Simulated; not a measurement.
**LiF (Fm-3m):Li_i (8-fold void), thermodynamic levels from a 54-atom cell**

Wanted: the transition levels of a self-interstitial in LiF (Fm-3m), from a cell of 54 host atoms with 1 Li put in.

Program: an electronic-structure code. Level of theory: place-levels on PBEsol runs: charge-transition levels and formation energies with image-charge correction and potential alignment at the atomic sites; PAW set soft_1. Results are calculated unless marked as measured.

## Step 1: Set-up

The cell holds 55 atoms: 28 Li and 27 F. Cell: a = 8.499 Å, b = 8.499 Å, c = 8.499 Å, α = 60.0°, β = 60.0°, γ = 60.0°. It derives from LiF (space group Fm-3m). Nearest the centre at fractional (0.083, 0.750, 0.750): Li55 at 0.00 Å, Li17 at 1.73 Å, F54 at 1.73 Å, F16 at 1.73 Å, F12 at 1.73 Å, Li5 at 1.73 Å, Li13 at 1.73 Å, Li35 at 1.73 Å.

As a file:

```xyz
55
Lattice="0.0000 6.0099 6.0099 6.0099 0.0000 6.0099 6.0099 6.0099 0.0000" Properties=species:S:1:pos:R:3 pbc="T T T"
Li    0.0000    0.0000    0.0000
F     2.0033    2.0033    2.0033
Li    2.0033    2.0033    0.0000
F     4.0066    4.0066    2.0033
Li    4.0066    4.0066    0.0000
F     6.0099    6.0099    2.0033
Li    2.0033    0.0000    2.0033
F     4.0066    2.0033    4.0066
Li    4.0066    2.0033    2.0033
F     6.0099    4.0066    4.0066
Li    6.0099    4.0066    2.0033
F     8.0132    6.0099    4.0066
Li    4.0066    0.0000    4.0066
F     6.0099    2.0033    6.0099
Li    6.0099    2.0033    4.0066
F     8.0132    4.0066    6.0099
Li    8.0132    4.0066    4.0066
F    10.0165    6.0099    6.0099
Li    0.0000    2.0033    2.0033
F     2.0033    4.0066    4.0066
Li    2.0033    4.0066    2.0033
F     4.0066    6.0099    4.0066
Li    4.0066    6.0099    2.0033
F     6.0099    8.0132    4.0066
Li    2.0033    2.0033    4.0066
F     4.0066    4.0066    6.0099
Li    4.0066    4.0066    4.0066
F     6.0099    6.0099    6.0099
Li    6.0099    6.0099    4.0066
F     8.0132    8.0132    6.0099
Li    4.0066    2.0033    6.0099
F     6.0099    4.0066    8.0132
Li    6.0099    4.0066    6.0099
F     8.0132    6.0099    8.0132
Li    8.0132    6.0099    6.0099
F    10.0165    8.0132    8.0132
Li    0.0000    4.0066    4.0066
F     2.0033    6.0099    6.0099
Li    2.0033    6.0099    4.0066
F     4.0066    8.0132    6.0099
Li    4.0066    8.0132    4.0066
F     6.0099   10.0165    6.0099
Li    2.0033    4.0066    6.0099
F     4.0066    6.0099    8.0132
Li    4.0066    6.0099    6.0099
F     6.0099    8.0132    8.0132
Li    6.0099    8.0132    6.0099
F     8.0132   10.0165    8.0132
Li    4.0066    4.0066    8.0132
F     6.0099    6.0099   10.0165
Li    6.0099    6.0099    8.0132
F     8.0132    8.0132   10.0165
Li    8.0132    8.0132    8.0132
F    10.0165   10.0165   10.0165
Li    9.0148    5.0082    5.0082
```

Known beforehand: the electronic dielectric constant, 2.09, and the static one, 9.46, from a response run on this crystal (DFPT, PBEsol) at that run's own cell.

The cell's shortest repeat is 8.5 Å.

## Step 2: What was run first

Levels follow from differences of total energies between charge states, each relaxed by itself.

Each atom starts 0.05 Å or so off its site in a random direction: a symmetric start keeps its symmetry, and would miss off-centre moves and Jahn–Teller distortions. Forces are taken at one point at (¼, ¼, ¼). The cell holds 1 electron more than the neutral one, with a uniform background that keeps it neutral on the whole.

The sampling was tested on the host first: at the k-points planned (1x1x1 shifted 0.25 0.25 0.25) its energy lies 0.006 eV an atom from the dense-mesh value, under the bound of 0.02 eV set for this test; that bounds the host's error, not the defect's.

One of the inputs; charge, spin and start change from state to state.

Contents of qm1.relax/input.yaml:

```yaml
crystal:
  lattice:
    - [0.0, 2.00329385, 2.00329385]
    - [2.00329385, 0.0, 2.00329385]
    - [2.00329385, 2.00329385, 0.0]
  atoms:
    - { symbol: Li, position: [0.0, 0.0, 0.0] }
    - { symbol: F, position: [0.5, 0.5, 0.5] }
  supercell: [3, 3, 3]
  defects: [{ interstitial: { symbol: Li, position: [0.083333, 0.75, 0.75] } }]
total_charge: -1
basis:
  ecutwfc: 420
  xc_grid: 2
hamiltonian:
  xc: pbesol
  pseudopotentials: { kind: paw, paw: { folder: soft_1 }, xc_functional: pbe }
kpoints:
  mp_grid: { grid: [1, 1, 1], shift: [0.25, 0.25, 0.25] }
scf:
  occupations: { method: fixed }
  max_iter: 100
output:
  forces: true
  charged_corrections: { epsilon: 2.09, static_epsilon: 9.46 }
relax:
  f_tol: 0.02
  max_steps: 80
  random_displacement: { amplitude: 0.05, seed: 2152 }
checkpoint:
  write: "../qm1.relax.run"
  compress: false
  write_wavefunctions: true
  write_every: 100000
```

Command:

```sh
$ dft run input.yaml --threads 4 --pin off --max-ram 7536MiB --backend cpu --events-out ev --progress --plain --runs-dir out
```

The relaxed structure is kept and the sampling changed to a 2×2×2 shifted mesh.

The run of this state that the levels use, under PBEsol:

Contents of qm1.point/input.yaml:

```yaml
crystal:
  checkpoint: "../qm1.relax.run"
  host: checkpoint
total_charge: -1
basis:
  ecutwfc: 420
  xc_grid: 2
hamiltonian:
  xc: pbesol
  pseudopotentials: { kind: paw, paw: { folder: soft_1 }, xc_functional: pbe }
kpoints:
  mp_grid: { grid: [2, 2, 2], shift: [0.5, 0.5, 0.5] }
scf:
  occupations: { method: fermi_dirac, width: 0.01 }
  max_iter: 100
output:
  forces: true
  eigenvalues: true
  charged_corrections:
    epsilon: 2.09
    static_epsilon: 9.46
    defect_position: [0.083333, 0.75, 0.75]
  eigenstates: { localisation: true }
  populations: true
  band_densities: [{ bands: [v1, v1] }, { bands: [c1, c1] }]
  write_density: true
  write_potential: true
  volumetric_format: npy
  elf: true
checkpoint:
  read: "../qm1.relax.run"
  write: "../qm1.point.run"
  compress: false
  write_wavefunctions: false
  write_every: 100000
```

Relaxations under PBEsol at one point at (¼, ¼, ¼); times on 4 threads of Intel Xeon Platinum 8375C at 2.90GHz (Ice Lake), shared host:

| charge | moment (μB) | occupations | outcome | steps | largest displacement against the far atoms (Å) | time |
| --- | --- | --- | --- | --- | --- | --- |
| −1 | 0 | fixed | converged | 17 | 1.05 | 56 s |
| 0 | 1 | fixed | converged | 6 | 0.40 | 35 s |
| +1 | 0 | fixed | converged | 6 | 0.37 | 19 s |

Single points under PBEsol at a 2×2×2 shifted mesh; times on 4 threads of Intel Xeon Platinum 8375C at 2.90GHz (Ice Lake), shared host:

| charge | moment (μB) | occupations | outcome | time |
| --- | --- | --- | --- | --- |
| −1 | 0 | fermi-dirac | converged | 22 s |
| 0 | 1 | fermi-dirac | converged | 44 s |
| +1 | 0 | fermi-dirac | converged | 21 s |

Distances (Å) from Li55 to the nearest atoms after relaxation with PBEsol:

| charge | moment (μB) | 1. | 2. | 3. | 4. | 5. | 6. |
| --- | --- | --- | --- | --- | --- | --- | --- |
| −1 | 0 | F 1.78 | F 1.78 | F 1.78 | Li 2.14 | Li 2.21 | Li 2.22 |
| 0 | 1 | F 1.75 | F 1.75 | F 1.75 | F 1.75 | Li 2.12 | Li 2.12 |
| +1 | 0 | F 1.73 | F 1.73 | F 1.73 | F 1.73 | Li 2.10 | Li 2.10 |

## Step 3: Placing the levels, PBEsol

A charged cell interacts with its images and the background, and its potential has another zero than the host's. place-levels removes the first by a point-charge model, screened by the static dielectric constant since the ions have relaxed around the charge, and the second by comparing potentials at atoms far from the defect.

The host is a run of the defect-free crystal in the same cutoffs, grids and k-points, so that basis and sampling errors cancel in part in the differences. The host is run in a cell of 2 atoms on a matching mesh. Its band edges are searched through the zone by a band path, so the gap is smaller than, or equal to, that on the mesh. Chemical potentials are energies per atom of Li (bcc), run with the same functional and cutoff.

Contents of levels.point.yaml:

```yaml
host:
  run: host.point.run
states: [qm1.point.run, q0_M1.point.run, qp1.point.run]
geometry_from:
  qm1.point.run: qm1.relax.run
  q0_M1.point.run: q0_M1.relax.run
  qp1.point.run: qp1.relax.run
chemical_potentials:
  Li:
    energy: -202.997011
    dataset: <sha256 of the dataset>
epsilon: 2.09
static_epsilon: 9.46
vertical:
  - { from: qm1.point.run, to: qm1.point_neutral.run }
  - { from: qp1.point.run, to: qp1.point_neutral.run }
```

Command:

```sh
$ dft place-levels levels.point.yaml -- --threads 4 --pin off --max-ram 7536MiB
```

Numbers of over 12 decimals in the logs are rounded to 6 here.

The program printed:

```text
[... repeated set-up lines and file paths are left out, and long positions are rounded to six places ...]
(+1/0) 9.130 eV above the valence edge (+9.140 eV without the band-filling correction), in the conduction band; not on the lower envelope
(0/-1) 8.636 eV above the valence edge (+8.626 eV without the band-filling correction), 0.421 eV under the conduction edge; not on the lower envelope
(+1/-1) 8.883 eV above the valence edge, 0.174 eV under the conduction edge: charges between them are lowest nowhere
formation energy of charge +1: -3.911 eV with the Fermi level at the valence edge
formation energy of charge 0: +5.219 eV with the Fermi level at the valence edge
formation energy of charge -1: +13.855 eV with the Fermi level at the valence edge
vertical -1 to 0: no energy, since no alignment is typed
  the change from vertical[0].from (qm1.point.run) to vertical[0].to (qm1.point_neutral.run): by its potential at epsilon 2.09 it stands at 0.004 0.667 0.667, with an rms radius of about 2.1 Å (1.2 1.2 1.2 Å across the planes of the cell's vectors); [...]
vertical +1 to 0: no energy, since no alignment is typed
  the change from vertical[1].from (qp1.point.run) to vertical[1].to (qp1.point_neutral.run): by its potential at epsilon 2.09 it stands at 0.083 0.750 0.751, with an rms radius of about 3.4 Å (2.0 2.0 2.0 Å across the planes of the cell's vectors); [...]
  edges by pbesol, gap 9.057 eV; the host is sampled to repeats of 17.00 Å
  the defect's cells are sampled to repeats of 17.00 Å, like sampling
  charge +1: -27385.0586 eV with its correction of +0.459 eV, at epsilon 9.46, aligned at sites: +0.1684 eV, mean over 22 atomic sites at or beyond 4.25 Å from the defect at [0.0833, 0.7500, 0.7500], with +0.000000 for the charge's moments and without [...]
  charge 0: +0.000 eV for its dipole among its images, +0.000 omitted
  charge -1: -27365.2992 eV with its correction of +0.175 eV, at epsilon 9.46, aligned at sites: +0.1158 eV, mean over 22 atomic sites at or beyond 4.25 Å from the defect at [0.0833, 0.7500, 0.7500], with +0.000000 for the charge's moments and without [...]
  of states[2] (qp1.point.run): it parts from the run at its places by a charge that spreads by about 2 Å along one vector (1.2 Å or more is wide), by its potential at epsilon 2.09, taken for that of held ions (one typed too small widens it), where the cell [...]
  of states[1] (q0_M1.point.run): a band-filling correction moves a carrier to the host's band edge, which changes its energy by -0.010 eV; [...]
  of states[0] (qm1.point.run): how wide its charge is, is not read beside other atoms or cores, and a band state would take no correction. [...]
  of vertical[0].from (qm1.point.run): its displacements don't fall off away from the defect: farther atoms stand 0.027 Å off the host's places. [...]
  of vertical[0].to (qm1.point_neutral.run): its displacements don't fall off away from the defect: farther atoms stand 0.027 Å off the host's places. [...]
  of vertical[1].from (qp1.point.run): its displacements don't fall off away from the defect: farther atoms stand 0.013 Å off the host's places. [...]
  of vertical[1].to (qp1.point_neutral.run): its displacements don't fall off away from the defect: farther atoms stand 0.013 Å off the host's places. [...]
```

The job ended after 0.44 s (4 threads of Intel Xeon Platinum 8375C at 2.90GHz (Ice Lake), shared host).

Levels between the charges placed, in eV above the valence top:

|  | gap (eV) | (+1/0) | (0/−1) |
| --- | --- | --- | --- |
| PBEsol | 9.06 | 9.13 | 8.64 |

Corrections by state:

| charge | moment (μB) | image terms and alignment (eV) | band filling (eV) | ε used | over the lowest of its charge, as the program ranks them, band filling apart (eV) |
| --- | --- | --- | --- | --- | --- |
| +1 | 0.0 | 0.459 | - | 9.46 | 0.000 |
| 0 | 1.0 | 0.000 | -0.010 | - | 0.000 |
| −1 | 0.0 | 0.175 | - | 9.46 | 0.000 |

The charged structures listed were also run neutral, and place-levels reads from each pair, by the potential or the spins, how wide the charge is by which they differ; that can be the carrier of either run.

| charge | rms radius (Å) | spread where it is widest against the cell (Å) | wide from (Å) | reading |
| --- | --- | --- | --- | --- |
| +1 | 3.4 | 1.99 | 1.20 | wide |
| −1 | 2.1 | 1.20 | 1.20 | narrow |

The neutral runs of these pairs need not share the spin of the lowest neutral state, and very wide values only mean spread over the cell.

From the program's caveats on the states, each cut to its opening words:

- charge +1: it parts from the run at its places by a charge that spreads by about 2 Å along one vector (1.2 Å or more is wide), by its potential at epsilon 2.09, taken for [...]
- charge +1: its displacements don't fall off away from the defect: farther atoms stand 0.013 Å off the host's places
- charge 0 (1 μB): a band-filling correction moves a carrier to the host's band edge, which changes its energy by -0.010 eV
- charge 0 (1 μB): its moments are held at its close (magnetization.spin_locking), by a field of 0.142 eV a Bohr magneton, and its energy and levels are of the state that this [...]
- charge −1: how wide its charge is, is not read beside other atoms or cores, and a band state would take no correction
- charge −1: its alignment with the host at atomic sites is doubtful: a part of the defect, Li at [0.9509, 0.6163, 0.6162], stands 2.77 Å off the defect's place or the [...]
- charge −1: its alignment with the host at atomic sites is doubtful: the mean over the far sites moves by -0.0612 eV from their farther parts to their nearer, more than [...]
- charge −1: its displacements don't fall off away from the defect: farther atoms stand 0.027 Å off the host's places

The host's formation energy from the elements is -2.957 eV per atom; it sets how far the chemical potentials can move.

Limit set by the element alone; other compounds of these elements are not counted. Chemical potentials from the elements' reference states: F 0.00 eV, Li -5.91 eV. Formation energies (F-rich), with the Fermi level at the valence top and at the conduction bottom (gap 9.06 eV):

| charge | at valence top (eV) | at conduction bottom (eV) | correction included (eV) |
| --- | --- | --- | --- |
| +1 | 2.00 | 11.06 | 0.46 |
| 0 | 11.13 | 11.13 | -0.01 |
| −1 | 19.77 | 10.71 | 0.17 |

```json
{"Fermi level (eV)": "0.00", "lowest formation energy (eV)": "2.00"}
{"Fermi level (eV)": "0.82", "lowest formation energy (eV)": "2.83"}
{"Fermi level (eV)": "1.65", "lowest formation energy (eV)": "3.65"}
{"Fermi level (eV)": "2.47", "lowest formation energy (eV)": "4.47"}
{"Fermi level (eV)": "3.29", "lowest formation energy (eV)": "5.29"}
{"Fermi level (eV)": "4.11", "lowest formation energy (eV)": "6.12"}
{"Fermi level (eV)": "4.94", "lowest formation energy (eV)": "6.95"}
{"Fermi level (eV)": "5.77", "lowest formation energy (eV)": "7.77"}
{"Fermi level (eV)": "6.59", "lowest formation energy (eV)": "8.59"}
{"Fermi level (eV)": "7.41", "lowest formation energy (eV)": "9.41"}
{"Fermi level (eV)": "8.23", "lowest formation energy (eV)": "10.24"}
{"Fermi level (eV)": "9.06", "lowest formation energy (eV)": "10.71"}
```

Limit set by the element alone; other compounds of these elements are not counted. Chemical potentials from the elements' reference states: Li 0.00 eV, F -5.91 eV. Formation energy by charge state (Li-rich; gap 9.06 eV):

| charge | at valence top (eV) | at conduction bottom (eV) | correction included (eV) |
| --- | --- | --- | --- |
| +1 | -3.91 | 5.15 | 0.46 |
| 0 | 5.22 | 5.22 | -0.01 |
| −1 | 13.86 | 4.80 | 0.17 |

Fermi level (eV), lowest formation energy (eV) and a bar from the least value:
```
     0.00      -3.91 
     0.82      -3.09 ###
     1.65      -2.27 ######
     2.47      -1.44 #########
     3.29      -0.62 ###########
     4.11       0.20 ##############
     4.94       1.03 #################
     5.77       1.86 ####################
     6.59       2.68 #######################
     7.41       3.50 ##########################
     8.23       4.32 ############################
     9.06       4.80 ##############################
```

## Step 4: The same at the relaxations' own k-points

The relaxations' own energies give the levels at their sampling, for comparison.

Contents of levels.relax_mesh.yaml:

```yaml
host:
  run: host.relax.run
states: [qm1.relax.run, q0_M1.relax.run, qp1.relax.run]
chemical_potentials:
  Li:
    energy: -202.997011
    dataset: <sha256 of the dataset>
```

Command:

```sh
$ dft place-levels levels.relax_mesh.yaml -- --threads 4 --pin off --max-ram 7536MiB
```

The program printed:

```text
[...]
(0/-1) 8.703 eV above the valence edge, 0.346 eV under the conduction edge; not on the lower envelope
[...]
formation energy of charge +1: -3.907 eV with the Fermi level at the valence edge
formation energy of charge 0: +4.885 eV with the Fermi level at the valence edge
formation energy of charge -1: +13.588 eV with the Fermi level at the valence edge
  edges by pbesol, gap 9.049 eV; the host is sampled to repeats of 8.50 Å
[... the lines on each state left out ...]
```

Run time: 0.13 s. Hardware: 4 threads.

Levels between neighbouring charges, in eV above the valence top:

|  | gap (eV) | (+1/0) | (0/−1) |
| --- | --- | --- | --- |
| one point at (¼, ¼, ¼) | 9.05 | 8.79 | 8.70 |
| a 2×2×2 shifted mesh | 9.06 | 9.13 | 8.64 |

Going from one point at (¼, ¼, ¼) to a 2×2×2 shifted mesh moves formation energies against the elements by up to 0.33 eV; band-filling terms, which differ between samplings, are in these energies.

## Step 5: What came out

| Quantity | Value |
| --- | --- |
| gap of the host | 9.06 eV (PBEsol) |
| level (plus 1/0) | 9.13 eV above the valence top, past the conduction bottom, not a change between lowest states (9.14 eV above the valence top without the band-filling term) |
| level (0/minus 1) | 8.64 eV above the valence top, not a change between lowest states (8.63 eV above the valence top without the band-filling term) |
| level (plus 1/minus 1) | 8.88 eV above the valence top |
| lowest of the charges placed, just above the valence top (0.02 eV) | +1 |
| lowest of the charges placed, just below the conduction bottom (0.02 eV) | −1 |
| lowest formation energy at mid-gap of the charges run, F-rich | 6.53 eV |
| lowest formation energy at mid-gap of the charges run, Li-rich | 0.62 eV |
| standing of these levels | doubtful, see below |

**Reading.** Of the charges placed (−1, 0 and +1), the lowest changes at 8.88 eV (+1/−1) above the valence top, in a gap of 9.06 eV. A neutral run at a charged structure lies 0.04 eV below the neutral state placed. Unless it holds a band carrier, charge 0 isn't at its lowest here, and with that energy the steps would read (+1/0) 9.09 eV and (0/−1) 8.67 eV, which can change which charges are lowest. (+1/−1) passes over charge 0, which lies 0.25 eV above the two there; a lower structure or spin state of it, if missed, would change that. Charges above +1 and below −1 were not placed, so these runs say nothing of levels that involve them. States placed: +1 at 0 μB; 0 at 1 μB; −1 at 0 μB. Other spin states or structures, where not listed, weren't placed. Going from one point at (¼, ¼, ¼) to a 2×2×2 shifted mesh moves formation energies against the elements by up to 0.33 eV; band-filling terms, which differ between samplings, are in these energies. The program doubts the alignment of potentials for at least one state, a sign that the cell is small. Limits: the images are only 8.5 Å apart; PBEsol makes the gap too small and tends to spread out bound carriers; where a gas molecule sets a chemical potential or the host's formation energy, its binding is uncorrected; force components of up to 0.12 eV/Å remain in a run at the final settings.

[Logs are printed without paths, hosts, clocks, repeated set-up lines and the standing remarks that a program may print on its own settings, such as how far it seeks lower states.]

[Hosts, paths, dates, database ids (printed as entryN), source tags and the programs' standing remarks are cut or masked in the printed files.]

[Where a table of states has a column of steps, it counts the stored structures, which are thinned; the runs took as many ionic steps or more.]

[A defect's name tells the site on which it was built; relaxed atoms can leave that site.]

[For some hosts the program warned that the k-mesh of the response run may be too coarse for force constants and the static dielectric constant; such warnings are not shown here.]
